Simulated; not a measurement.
# C_Si in Si3N4 (P6_3/m), charge +1, part 2 of 2

How does the lattice of Si3N4 (P6_3/m) respond to C_Si at charge +1, and which states lie at the filling edge? The model is a cell of 126 host atoms with 1 Si taken out and 1 C put in.

Plane-wave PAW DFT, PBEsol; relaxation and single points of a defect supercell at fixed charge in a uniform background.

So far: The starting structure; Geometry, PBEsol.

### Step 3. Single point on the relaxed structure

Level of this step: plane-wave PAW DFT, PBEsol; single point of a charged defect supercell on the structure relaxed with PBEsol; PAW set soft_1.

Defect states can disperse in a cell of this size, so the energy is taken again at a 2×2×2 shifted mesh, on the relaxed structure. This run also reports how far each state near the gap is spread, and the spin density at the nuclei.

The sampling is now a 2×2×2 shifted mesh.

Contents of qp1_M1.point/input.yaml:

```yaml
crystal:
  checkpoint: "../qp1_M1.relax.run"
  host: checkpoint
total_charge: 1
basis:
  ecutwfc: 420
  xc_grid: 2
hamiltonian:
  xc: pbesol
  pseudopotentials: { kind: paw, paw: { folder: soft_1 }, xc_functional: pbe }
kpoints:
  mp_grid: { grid: [2, 2, 2], shift: [0.5, 0.5, 0.5] }
magnetization:
  spin_polarized: true
  initial_magnetization: 1
  spin_locking: { lock_magnetization: hard }
scf:
  occupations: { method: fermi_dirac, width: 0.01 }
  max_iter: 80
output:
  forces: true
  eigenvalues: true
  charged_corrections:
    epsilon: [4.29, 4.29, 4.37]
    static_epsilon: [8.29, 8.29, 8.25]
    defect_position: [0.352834, 0.473222, 0.583333]
  eigenstates: { localisation: true }
  populations: true
  efg: {}
  band_densities: [{ bands: [v1, v1] }, { bands: [c1, c1] }]
  write_density: true
  write_potential: true
  volumetric_format: npy
  elf: true
checkpoint:
  read: "../qp1_M1.relax.run"
  write: "../qp1_M1.point.run"
  compress: false
  write_wavefunctions: false
  write_every: 100000
```

Command:

```sh
$ dft run input.yaml --threads 8 --pin off --max-ram 22609MiB --backend cpu --events-out ev --progress --plain --runs-dir out
```

Numbers of over 12 decimals in the logs are rounded to 6 here.

Log:

```text
[...]
crystal.checkpoint: the structure is that of <dir>, a `relax` run, at its step 6: its result, under pbesol at a charge of 1 e; 126 atoms read, 0 with a starting moment; crystal.structure_sha256 for this input is
[...]
Crystal: 126 atoms, lattice volume = 1318.628 Å³
Basis set: ecut = 420 eV, 25805 PW (Γ), exchange–correlation on 180×180×120 points (8 copies of the dense FFT grid, shifted against one another)
Bands: 414, of which v1, the nominal top of the filled ones, is band 288 counted from 1 (287 counted from 0)
Symmetry: 1 space group operations
[...]
k-points: 4 of 8 (time reversal used)
[...]
Stability of the state it starts from, as read at its close in the collinear treatment: not read negative (Ritz values of 1 − χ₀K, real part plus size of imaginary part, from 1.1 to 1.4, by its mixing steps under no symmetry); [...]
Starting moments: Σ|m| = 1 μB on 126 of 126 sites; this step starts from the density that it was given
[...]
iter 1 solved again at ethr=7.49e-6 eV; its pass at ethr=3.10e-3 eV (dr2=4.31e-2 eV) is discarded
[...]
SCF iter   9: F=-60592.171106 eV  HF=-60592.171106 eV  |F-HF|=7.86e-9  |Δ(HF+E_count)|=   5.14e-8  Δρ=4.53e-7 (↑4.09e-7 ↓4.53e-7)  dr2=1.63e-8  dr2_m=1.66e-10  M=1.000 μB ∫|m|=1.097 μB  ethr=1.01e-11  ⟨swp⟩=7.1  Hψ=16787  notcnv=0
SCF 1 converged in 9 iterations: F = -60592.171106 eV  dr2 = 1.63e-8
[...]
SCF converged after 9 iterations
[...]
Magnetization: 1.0000 μB (288.0000 up, 287.0000 down)
Absolute magnetization: 1.0977 μB (∫|ρ↑−ρ↓|, with the PAW one-centre terms)
[...]
Per-site moments (μB) at R_I (Å): [(-0.000179818, 0.718299), (-0.000271643, 0.711641), (-0.00017991, 0.718954), [... 123 left out ...]
Free energy (F): -60592.171106 eV
[...]
Internal energy: -60592.169302 eV  (E = F + TS)
E sigma→0 (E₀):  -60592.170204 eV
Entropy (-TS):   -0.001804 eV (-0.014 meV/atom)
Fermi energy:    7.923112 (↑ 9.900384, ↓ 7.914306) eV
[...]
--- Forces (eV/Å), atoms counted from 1 ---
  atom   1  Si     0.03576591    -0.05576449    -0.01553248
  atom   2  Si     0.07497877    -0.08484637    -0.02466882
  [... 41 atoms left out ...]
  atom  44  C      0.17459802    -0.12543932     0.04281359
  [... 2 atoms left out ...]
  atom  47  Si     0.09565831     0.04726106    -0.00771299
  [... 4 atoms left out ...]
  atom  52  Si    -0.00003903     0.18949145    -0.00472559
  [... 3 atoms left out ...]
  atom  56  Si    -0.17112648    -0.10491652    -0.00419428
  [... 5 atoms left out ...]
  atom  62  N      0.01363634    -0.02696845    -0.00400299
  [... 4 atoms left out ...]
  atom  67  N     -0.03085512     0.03494691    -0.01154202
  [... 3 atoms left out ...]
  atom  71  N     -0.03455830     0.02704800    -0.01213444
  [... 14 atoms left out ...]
  atom  86  Si     0.05371538    -0.05322369    -0.01589215
  [... 26 atoms left out ...]
  atom 113  N     -0.04159191     0.05077649     0.02969016
  [... 13 atoms left out ...]
  max |Σ_I F_I| component: 2.39e-5 eV/Å
--- PAW observables at the nuclei: V_zz in 10²¹ V/m², potentials from the cell's mean, atoms counted from 1 ---
  [... 2 lines on atoms farther from the defect left out ...]
  atom   2  Si V_zz =    +1.715771   η = 0.8096   by run symmetry: allowed
            electrostatic potential = -1359.311632 V   contact ρ = 12820.739428 e/Å³   contact ρ_s (e/Å³): all electrons -0.022825, valence -0.022865
  [... 82 lines on atoms farther from the defect left out ...]
  atom  44  C  V_zz =    -0.334026   η = 0.1570   by run symmetry: allowed
[...]
atom  47  Si V_zz =    -1.213762   η = 0.8402   by run symmetry: allowed
[...]
atom  52  Si V_zz =    +1.616080   η = 0.3442   by run symmetry: allowed
[...]
atom  56  Si V_zz =    -0.451534   η = 0.1086   by run symmetry: allowed
[...]
atom  62  N  V_zz =    -7.265587   η = 0.9651   by run symmetry: allowed
[...]
atom  67  N  V_zz =    -7.739606   η = 0.8562   by run symmetry: allowed
[...]
atom  71  N  V_zz =    -7.821304   η = 0.9538   by run symmetry: allowed
[...]
atom  86  Si V_zz =    +1.723782   η = 0.8306   by run symmetry: allowed
[...]
atom 113  N  V_zz =    -7.831323   η = 0.9505   by run symmetry: allowed
[...]
F Makov-Payne    = n/a  (the rows are of the electrons' constant alone; dft place-levels tells what screens the charge)
[...]
--- Band table (eV; the first three rows and the last of 8) ---
[...]
[... further k-points left out ...]
--- Löwdin populations: 126 sites ---
  site symbol       q [e]    m [muB]
     0     Si      2.6416    -0.0015
     1     Si      2.6512    -0.0023
  [... 41 atoms left out ...]
    43      C      3.5687    -0.0042
  [... 2 atoms left out ...]
    46     Si      2.6592    -0.0022
  [... 4 atoms left out ...]
    51     Si      2.6578    -0.0026
  [... 3 atoms left out ...]
    55     Si      2.6577    -0.0025
  [... 5 atoms left out ...]
    61      N      5.6421     0.0528
  [... 4 atoms left out ...]
    66      N      5.6539     0.0188
  [... 3 atoms left out ...]
    70      N      5.6531     0.0271
  [... 14 atoms left out ...]
    85     Si      2.6513    -0.0023
  [... 26 atoms left out ...]
   112      N      5.6528     0.0281
  [... 13 atoms left out ...]
  spilling = 0.013898 (of n_electrons = 575.000000)
--- Band densities, each state counted as filled ---
  window                                       electrons  max residual (eV)  cut levels
  bands: [v1, v1]                    1.000000 + 1.000000             2.3e-6           0
  bands: [c1, c1]                    1.000000 + 1.000000             2.8e-4           0
```

Wall time 5.7 min (8 threads of Arm Neoverse V2, shared host); peak memory 16 GiB; 40 min of CPU time.

Under PBEsol at a 2×2×2 shifted mesh the largest force component on this structure is 0.19 eV/Å, so it isn't at rest in these settings.

States next to the filling edge at the first k-point, on the run's own zero (eigenstates.tsv). The participation number counts the atoms that a state is spread over, of 126; bands count from 0.

```csv
spin,band,energy (eV),occupation,participation,largest share on,share
down,282,7.562,1.00,38.9,N66,0.06
down,283,7.625,1.00,54.9,N24,0.05
down,284,7.732,1.00,27.1,N106,0.06
down,285,7.774,1.00,35.5,N66,0.07
down,286,7.817,1.00,65.9,N71,0.03
down,287,7.884,0.96,33.8,N62,0.12
down,288,11.877,0.00,18.7,C44,0.10
down,289,12.398,0.00,34.4,C44,0.08
down,290,12.556,0.00,101.2,C44,0.03
down,291,12.595,0.00,107.0,C44,0.02
down,292,12.720,0.00,97.1,C44,0.02
up,282,7.530,1.00,60.6,N82,0.03
up,283,7.585,1.00,57.1,N113,0.05
up,284,7.696,1.00,27.6,N106,0.06
up,285,7.726,1.00,33.9,N62,0.08
up,286,7.779,1.00,70.0,N67,0.03
up,287,7.834,1.00,46.8,N62,0.08
up,288,11.872,0.00,18.6,C44,0.10
up,289,12.394,0.00,34.4,C44,0.08
up,290,12.553,0.00,100.9,C44,0.03
up,291,12.591,0.00,106.9,C44,0.02
up,292,12.717,0.00,97.1,C44,0.03
```

Valence electrons by atom (Löwdin), nearest atoms first, with the excess over far atoms of the same element, which can also hold differences between inequivalent host sites (the log counts sites from 0):

```csv
atom,distance from the centre (Å),electrons,excess
C44,0.03,3.569,-
N113,1.52,5.653,-0.241
N71,1.52,5.653,-0.241
N62,1.52,5.642,-0.252
N67,1.56,5.654,-0.240
Si2,2.86,2.651,0.010
Si86,2.86,2.651,0.010
Si52,2.90,2.658,0.017
```

The atoms' spheres hold 0.72 of the 1 μB, none over 0.03 μB.

Contact couplings A = (2/3) μ0 ge μB gN μN ρs / (2S h), for each element's most abundant magnetic isotope:

```csv
atom,isotope,distance from the centre (Å),contact spin density (e/Å³),A (MHz)
Si56,29Si,2.92,-0.0266,3.5
C44,13C,0.03,-0.0201,-3.4
Si52,29Si,2.90,-0.0235,3.1
Si86,29Si,2.86,-0.0230,3.0
Si2,29Si,2.86,-0.0228,3.0
Si89,29Si,2.95,-0.0208,2.7
Si47,29Si,2.95,-0.0207,2.7
Si14,29Si,4.18,-0.0188,2.5
Si98,29Si,4.19,-0.0187,2.5
Si59,29Si,3.88,-0.0177,2.3
```

Spin density in the ab plane at fractional z = 0.583, through the centre, with atoms of Si and C and N within 0.45 Å of it.

Values in units of 1e-2 e/Å³, 13 rows by 16 columns, each cell a mean:
```
 0.0  0.0  0.0  0.0  0.0  0.0  0.0  0.0  0.0  0.0  0.1  0.0  0.0  0.0  0.0  0.0
 0.0  0.0  0.0  0.0  0.1  0.0  0.0  0.0  0.0  0.0  0.0  0.0  0.0  0.0  0.2  0.1
 0.0  0.0  0.0  0.7  0.7  0.0  0.0  0.0  0.2  0.6  0.1  0.0  0.0  0.2  0.8  0.1
 0.1  0.0  0.0  0.2  0.2  0.0  0.0  0.3  0.7  0.3  0.0  0.0  0.0  0.5  0.2  0.0
 0.2  0.0  0.0  0.0  0.0  0.0  0.0  0.0  0.0  0.0  0.0  0.0  0.0  0.0  0.0  0.1
 0.0  0.0  0.0  0.0  0.1  0.0  0.0  0.0  0.0  0.0  0.0  0.0  0.0  0.0  0.0  0.0
 0.0  0.0  0.0  0.7  1.0 -0.1 -0.1  0.0  0.3  0.9  0.1  0.0  0.0  0.0  0.1  0.1
 0.0  0.0  0.2  1.0  0.0  0.0  0.0  0.0  0.2  1.1  0.1  0.0  0.0  0.7  0.6  0.1
 0.0  0.0  0.0  0.0  0.1  1.2  0.0  0.0  0.0  0.0  0.0  0.0  0.0  0.1  0.0  0.0
 0.0  0.0  0.0  0.0  0.0  0.0  0.0  0.0  0.0  0.0  0.0  0.0  0.0  0.0  0.0  0.0
 0.0  0.0  0.0  0.0  0.1  0.0  0.0  0.0  0.2  0.5  0.0  0.0  0.0  0.0  0.3  0.1
 0.0  0.0  0.4  1.0  0.7  0.0  0.0  0.0  0.6  0.2  0.0  0.0  0.0  0.1  1.0  0.4
 0.0  0.0  0.3  0.1  0.0  0.0  0.0  0.0  0.1  0.0  0.2  0.1  0.0  0.0  0.1  0.0
```
Columns run along a (13.2 Å), rows up along b (13.2 Å). Atoms in or near the plane, at fractional coordinates: Si at (0.02, 0.81), C at (0.35, 0.47), Si at (0.69, 0.14), Si at (0.20, 0.22), Si at (0.53, 0.88), Si at (0.86, 0.55), Si at (0.12, 0.65), Si at (0.45, 0.32), Si at (0.79, 0.98), N at (0.00, 0.67), N at (0.34, 0.35), N at (0.67, 0.00), N at (0.23, 0.46), N at (0.55, 0.13) and more.

Valence density in the ab plane at fractional z = 0.583, through the centre, with atoms of Si and C and N within 0.45 Å of it. It is the smooth field of the valence electrons, not physical close to the nuclei.

Values in e/Å³, 13 rows by 16 columns, each cell a mean:
```
0.0 0.1 0.1 0.1 0.1 0.1 0.1 0.1 0.2 0.8 1.9 0.8 0.2 0.2 0.1 0.0
0.2 0.2 0.1 0.2 0.5 0.2 0.1 0.2 0.2 0.4 0.2 0.1 0.2 0.2 0.4 0.3
0.2 0.2 0.2 1.9 2.3 0.3 0.1 0.3 1.6 1.5 0.2 0.1 0.2 1.5 2.7 0.7
1.7 0.5 0.5 1.3 0.4 0.0 0.0 0.5 2.3 0.9 0.1 0.1 0.2 1.0 0.7 0.7
2.1 0.5 0.2 0.2 0.0 0.0 0.0 0.2 0.2 0.1 0.1 0.1 0.1 0.1 0.3 2.0
0.2 0.2 0.2 0.1 0.1 0.1 0.2 0.1 0.1 0.1 0.2 0.1 0.2 0.2 0.4 0.5
0.1 0.1 0.2 1.7 1.7 1.2 0.8 0.1 0.5 2.0 0.8 0.1 0.2 0.5 1.2 0.4
0.1 0.1 0.6 2.0 1.0 1.7 0.8 0.3 1.4 1.9 0.2 0.0 0.2 1.9 2.4 0.3
0.1 0.1 0.1 0.2 1.1 2.8 1.0 0.3 0.4 0.1 0.0 0.0 0.1 0.5 0.3 0.1
0.1 0.1 0.2 0.3 0.6 0.4 0.3 0.2 0.1 0.1 0.1 0.1 0.1 0.1 0.1 0.1
0.2 0.2 0.3 0.6 0.5 0.1 0.1 0.1 0.7 1.2 0.4 0.2 0.2 0.1 0.7 0.9
0.1 0.1 0.8 2.9 1.1 0.1 0.1 0.4 2.4 1.7 0.4 0.4 0.2 0.7 2.8 1.1
0.0 0.1 0.6 0.9 0.2 0.1 0.1 0.2 0.3 0.3 1.9 1.8 0.4 0.6 0.5 0.1
```
Columns run along a (13.2 Å), rows up along b (13.2 Å). Atoms in or near the plane, at fractional coordinates: Si at (0.02, 0.81), C at (0.35, 0.47), Si at (0.69, 0.14), Si at (0.20, 0.22), Si at (0.53, 0.88), Si at (0.86, 0.55), Si at (0.12, 0.65), Si at (0.45, 0.32), Si at (0.79, 0.98), N at (0.00, 0.67), N at (0.34, 0.35), N at (0.67, 0.00), N at (0.23, 0.46), N at (0.55, 0.13) and more.

ELF in the ab plane at fractional z = 0.583, through the centre, with atoms of Si and C and N within 0.45 Å of it. It is the smooth field of the valence electrons, not physical close to the nuclei.

Ten even steps from '0' (0.00) to '9' (0.88), each cell a mean:
```
0000011100000000000126985796331210000
0001000000000000012127986642222100111
2222210012333100122323421112211024664
2122201478885201222467641000001588996
3212115873685101237999973000026845995
5763138966873000379627851000158747963
9885359998630002688667410000158986348
3697234542100002467752100000024321476
6984321210000000011110000000000114896
6522222100110000000000000000012226997
1122210136641232100001333200122232431
0000002689875455200268887300121357752
0000026744993144102784487200125898985
0000147757767873116974785100258834872
0000158973377688448998751001479867620
0000023213762599323553100001357763100
0000001148986873221210000000011110000
0000122137753322222100121000000000000
2101222323310112210136764222210001233
4101222588751000002689996222210157887
3001248978972000147735994322101685478
1001489427840000268768854675215985686
0002688776300000258874369987437999862
0001456641000000023211574389523554210
```
Columns run along a (13.2 Å), rows up along b (13.2 Å). Atoms in or near the plane, at fractional coordinates: Si at (0.02, 0.81), C at (0.35, 0.47), Si at (0.69, 0.14), Si at (0.20, 0.22), Si at (0.53, 0.88), Si at (0.86, 0.55), Si at (0.12, 0.65), Si at (0.45, 0.32), Si at (0.79, 0.98), N at (0.00, 0.67), N at (0.34, 0.35), N at (0.67, 0.00), N at (0.23, 0.46), N at (0.55, 0.13) and more.

From the caveats of place-levels on the PBEsol run of this state at a 2×2×2 shifted mesh, each cut to its opening words:

- charge +1 (1 μB): it parts from the run at its places by a charge that spreads by about 3.3 Å along one vector (1.5 Å or more is wide), by its potential at epsilon [4.29, 4.29, [...]
- charge +1 (1 μB): a band-filling correction moves a carrier to the host's band edge, which changes its energy by -0.231 eV
- charge +1 (1 μB): its alignment with the host at atomic sites is doubtful: the mean over the far sites moves by +0.0511 eV from their farther parts to their nearer, more than [...]
- charge +1 (1 μB): its moments are held at its close (magnetization.spin_locking), by a field of 0.009 eV a Bohr magneton, and its energy and levels are of the state that this [...]

### Step 4. Outcome

| Property | Result |
| --- | --- |
| charge | +1 |
| total moment | 1.00 μB, locked in the input |
| energy gained in the first finished relaxation of this state as set up | 6.72 eV, from the randomly displaced start |
| largest displacement from the ideal sites | 0.22 Å |
| neighbours of C44 | N 1.52, N 1.53, N 1.53, N 1.54, Si 2.86, Si 2.86, Si 2.88 Å |
| move of C44 off its site | 0.04 Å |
| states at the filling edge | highest filled above lowest empty |

What this shows: At charge +1 the cell relaxes by 6.72 eV from its start (a figure that depends in part on that start) in its first finished relaxation; after the last one (PBEsol) atoms stand up to 0.22 Å from the ideal sites. place-levels (PBEsol) holds charge +1 at 1 μB, and puts (+1/0) at 0.00 eV (with band filling) above the valence top, with a gap of 4.19 eV. The energy fell by 6.717 eV from the randomly displaced start; against the sites as typed, N113 ends farthest off, by 0.22 Å, once the mean shift is taken out. Against a neutral run at the same places, place-levels reads the difference in charge as wide (3.28 Å where it is widest against the cell, wide from 1.51 Å); the carrier so read can be that of either run. Under PBEsol at a 2×2×2 shifted mesh, the highest filled level lies above the lowest empty one, over k-points or spin channels, under a smearing of 0.01 eV. Under PBEsol at a 2×2×2 shifted mesh, the place-levels run that reads this state adds a band-filling term of -0.23 eV, which it does where it finds carriers beyond a band edge of the host. Under PBEsol the spin or a carrier reads as spread out; as far as it is, those hyperfine couplings shrink as the cell grows and aren't those of a centre alone. What this leaves open: the images are only 8.7 Å apart; PBEsol makes the gap too small and tends to spread out bound carriers; force components of up to 0.19 eV/Å remain in a run at the final settings.

[Logs are printed without paths, hosts, clocks, repeated set-up lines and the standing remarks that a program may print on its own settings, such as how far it seeks lower states.]

[Hosts, paths, dates, database ids (printed as entryN), source tags and the programs' standing remarks are cut or masked in the printed files.]

[A defect's name tells the site on which it was built; relaxed atoms can leave that site.]

[For some hosts the program warned that the k-mesh of the response run may be too coarse for force constants and the static dielectric constant; such warnings are not shown here.]
